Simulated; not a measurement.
# Ta3N5 (Cmcm): band gap by G0W0 on r2SCAN, part 2 of 2

Wanted: the gap of Ta3N5 (Cmcm) with a many-body correction, and the time that it takes.

r2SCAN, then G0W0 on it, plane waves, PAW. Known limits of the many-body steps: finite bands, screening cutoff and k mesh; no spin-orbit coupling in G0W0.

So far. Step 2 (The r2SCAN band structure): Over mesh and path the gap is 1.545 eV, from k = (0.143, 0.143, 0.000) to k = (-0.500, 0.500, 0.000). The least direct gap found is 1.805 eV, at k = (-0.250, 0.250, 0.000). On the 6×6×2 mesh alone the same run gives 1.592 eV, so that mesh misses an edge of r2SCAN: 1.592 − 1.545 = +0.047 eV. Step 3 (One-shot GW): Over 13 of 14 irreducible mesh points the G0W0 gap is 1.949 eV, from k = Γ to k = (-0.500, -0.500, 0.000). The r2SCAN gap of this run on the mesh is 1.593 eV.

In doubt: masses and optical values from hybrid runs of this build are listed as unsure (in some of the runs), which bears on the screening that GW takes from such a start.

## 4. Spin-orbit coupling

This run has two-component orbitals with spin-orbit coupling.

This step: DFT, r2SCAN with spin-orbit coupling, plane waves, PAW.

input.yaml

```yaml
crystal:
  lattice:
    - [1.9431, -5.1059, 0.0]
    - [1.9431, 5.1059, 0.0]
    - [0.0, 0.0, 10.2624]
  atoms:
    - { symbol: Ta, position: [0.8029, 0.1971, 0.25] }
    - { symbol: Ta, position: [0.1971, 0.8029, 0.75] }
    - { symbol: Ta, position: [0.86545, 0.13455, 0.55906] }
    - { symbol: Ta, position: [0.13455, 0.86545, 0.05906] }
    - { symbol: Ta, position: [0.13455, 0.86545, 0.44094] }
    - { symbol: Ta, position: [0.86545, 0.13455, 0.94094] }
    - { symbol: "N", position: [0.23678, 0.76322, 0.25] }
    - { symbol: "N", position: [0.76322, 0.23678, 0.75] }
    - { symbol: "N", position: [0.95299, 0.04701, 0.11949] }
    - { symbol: "N", position: [0.04701, 0.95299, 0.61949] }
    - { symbol: "N", position: [0.04701, 0.95299, 0.88051] }
    - { symbol: "N", position: [0.95299, 0.04701, 0.38051] }
    - { symbol: "N", position: [0.69138, 0.30862, 0.07378] }
    - { symbol: "N", position: [0.30862, 0.69138, 0.57378] }
    - { symbol: "N", position: [0.30862, 0.69138, 0.92622] }
    - { symbol: "N", position: [0.69138, 0.30862, 0.42622] }
kpoints:
  mp_grid: { grid: [6, 6, 2] }
  band_path:
    path:
      - [0.0, 0.0, 0.0]
      - [-0.5, 0.5, 0.0]
      - [-0.28620643, 0.71379357, 0.0]
      - [0.28620643, 0.28620643, 0.0]
      - [0.0, 0.0, 0.5]
      - [0.28620643, 0.28620643, 0.5]
      - [-0.28620643, 0.71379357, 0.5]
      - [-0.5, 0.5, 0.5]
      - [0.143103215, 0.143103215, 0.0]
      - [-0.25, 0.25, 0.0]
    npoints: 1
hamiltonian:
  xc: r2scan
scf:
  occupations: { method: fixed }
  n_extra_bands: 18
magnetization:
  noncollinear: true
  spin_orbit: true
output:
  eigenvalues: true
```

Launch:

```sh
$ dft run input.yaml --threads 3 --pin off --max-ram 92160MiB --backend cuda --events-out ev --progress --plain --runs-dir out --devices 1 --max-vram 13GiB
```

Run time: 24 s. Hardware: 1 × NVIDIA H100 80GB HBM3 (shared by 6 runs) with 3 threads of AMD EPYC 7R13 (Zen 3), shared host; peak memory 1.6 GiB; 38 s of CPU time.

This step gave:

| Property | Result |
| --- | --- |
| gap | 1.558 eV |
| valence top at | k = (0.143, 0.143, 0.000) |
| conduction bottom at | Y |
| least direct gap | 1.799 eV |

Over mesh and listed points the gap is 1.558 eV, from k = (0.143, 0.143, 0.000) to k = (-0.500, 0.500, 0.000). The least direct gap found is 1.799 eV, at k = (0.167, -0.167, 0.000). On the 6×6×2 mesh alone the same run gives 1.590 eV, so that mesh misses an edge of r2SCAN+SOC: 1.590 − 1.558 = +0.032 eV. r2SCAN+SOC against r2SCAN: 1.558 − 1.545 = +0.013 eV, with the same mesh, set of files (read in its fully relativistic form for the spin-orbit run) and cutoff, and both edges at the same k points. The spin-orbit run sees mesh and listed points alone, so its gap is an upper bound: the coupling can move an edge off these points, and the change over the zone, its sign included where it is small, is not known.

## 5. The runs together

Each gap is the least one over the points named; times are wall times on shared hosts, not benchmarks. A G0W0 time includes the run's own self-consistent start. Runs with listed points see these and the mesh alone, so an edge that moves elsewhere is missed. Rows marked * are further runs, not shown as steps, whose inputs differ from the G0W0 step on the same start in the columns given; solver thresholds can differ too. Symmetry makes (-0.500, 0.500, 0.000) and (-0.500, -0.500, 0.000) one point.

```tsv
level	mesh	files, cutoff	bands summed, screening	points	gap (eV)	valence top	conduction bottom	least direct gap (eV)	time
r2SCAN	6×6×2	soft_2 PAW, 500 eV	-	mesh and path	1.545	(0.143, 0.143, 0.000)	(-0.500, 0.500, 0.000)	1.805	13 s
r2SCAN+SOC	6×6×2	soft_2 PAW, 500 eV	-	mesh and listed points	1.558	(0.143, 0.143, 0.000)	(-0.500, 0.500, 0.000)	1.799	24 s
G0W0@r2SCAN*	4×4×2	soft_2 PAW, 500 eV	232, 51 eV	13 of 14 irreducible mesh points	1.729	Γ	(-0.500, -0.500, 0.000)	1.977	39 s
G0W0@r2SCAN*	4×4×2	soft_2 PAW, 500 eV	540, 102 eV	13 of 14 irreducible mesh points	1.814	Γ	(-0.500, -0.500, 0.000)	2.051	79 s
G0W0@r2SCAN	4×4×2	soft_2 PAW, 500 eV	1088, 170 eV	13 of 14 irreducible mesh points	1.949	Γ	(-0.500, -0.500, 0.000)	2.174	4.3 min
G0W0@r2SCAN*	4×4×2	soft_2 PAW, 500 eV	1088, 170 eV, plasmon pole	13 of 14 irreducible mesh points	1.854	Γ	(-0.500, -0.500, 0.000)	2.085	4.1 min
```

## 6. Outcome

- r2SCAN gap over mesh and path: 1.545 eV, from k = (0.143, 0.143, 0.000) to k = (-0.500, 0.500, 0.000)
- G0W0@r2SCAN gap over 13 of 14 irreducible mesh points: 1.949 eV, from k = Γ to k = (-0.500, -0.500, 0.000)
- r2SCAN+SOC gap over mesh and listed points: 1.558 eV
- GW settings: 4×4×2 mesh, 1024 empty bands, screening to 170 eV
- known limits: finite bands, screening cutoff and k mesh; no spin-orbit coupling in G0W0

What this shows: Over 13 of 14 irreducible mesh points the G0W0 gap is 1.949 eV, from k = Γ to k = (-0.500, -0.500, 0.000). The r2SCAN gap of this run on the mesh is 1.593 eV. The two states that bound the G0W0 gap lie that far apart at the start, so the correction of the gap is 1.949 − 1.593 = +0.356 eV. The valence state moves by 11.634 − 11.714 = −0.080 eV and the conduction state by 13.583 − 13.308 = +0.275 eV, on the run's own scale; with 232 bands the edge states move by +0.698 and +0.834 eV, so the split between the edges depends on the bands and cutoff. Over mesh and path, r2SCAN puts the valence top at k = (0.143, 0.143, 0.000), where no G0W0 correction was computed. The G0W0 gap over the whole zone is therefore not known from this run; at its settings it can only be equal to or under the 1.949 eV found, and no correction is carried over from another point. For the start itself the gap is 1.545 eV over mesh and path and 1.593 eV on the mesh of the G0W0 run, in runs that differ in mesh (6×6×2 and 4×4×2). From 232 bands and 51 eV to 1088 bands and 170 eV the gap moves by 1.949 − 1.729 = +0.220 eV (rung by rung 1.729, 1.814, 1.949 eV); bands and screening cutoff rise together, so their parts are not told apart. A line in one over the bands through the two highest rungs gives 1.949 + (1.949 − 1.814) × 540 / (1088 − 540) = 2.082 eV, and through the pair below 1.814 + (1.814 − 1.729) × 232 / (540 − 232) = 1.878 eV. The two differ by 0.204 eV, not under the 0.030 eV asked, so the law does not hold well over these rungs and the limit is not known. With the plasmon pole model in place of the contour deformation model and all else as in the G0W0@r2SCAN row with 1088 bands, the gap differs by 1.854 − 1.949 = −0.095 eV. G0W0 on other starts in this series, not shown as steps and not all at these settings: 2.171 eV on HSE06 (4×4×2, soft_2 PAW, 1088 bands, 170 eV). r2SCAN+SOC against r2SCAN: 1.558 − 1.545 = +0.013 eV, with the same mesh, set of files (read in its fully relativistic form for the spin-orbit run) and cutoff, and both edges at the same k points. The spin-orbit run sees mesh and listed points alone, so its gap is an upper bound: the coupling can move an edge off these points, and the change over the zone, its sign included where it is small, is not known. What spin-orbit coupling does to the G0W0 levels was not computed, so no sum with the G0W0 gap is formed. The G0W0 runs are scalar-relativistic. No pair of G0W0 runs that differ in the mesh alone is shown (4×4×2 is a supercell whose nearest images lie 16 Å apart), so the error from the mesh is not known here. G0W0@r2SCAN runs of this series with other atomic data on the same mesh, not shown as steps, give 2.002 eV (hard PAW, 870 eV, 1625 bands, screening to 221 eV); where bands and cutoffs differ too, the part of the files is not isolated.

[Paths, hosts, dates, memory and timing lines, banners, echoed tables and standing remarks are left out of the program output.]

[Logs are printed without paths, hosts, clocks, repeated set-up lines and the standing remarks that a program may print on its own settings, such as how far it seeks lower states.]

[Runs of the session that timed out or met a known fault of the program may be left out.]

[Cells called generated may have been cut or substituted from an entry of the Crystallography Open Database or the Materials Project.]

[Hosts, paths, dates, database ids (printed as entryN), source tags and the programs' standing remarks are cut or masked in the printed files.]

[Where an RPA ε∞ is given, it is that of the G0W0 mesh and is not shown converged in it. Names of k-points follow the symmetry that the program found, which can be lower than the space group named. Band edges on a path are those of the sampled points; other points can move an edge, and change direct to indirect where valleys lie close.]

[Hybrid gaps are those of their k-mesh and are not shown converged in it.]
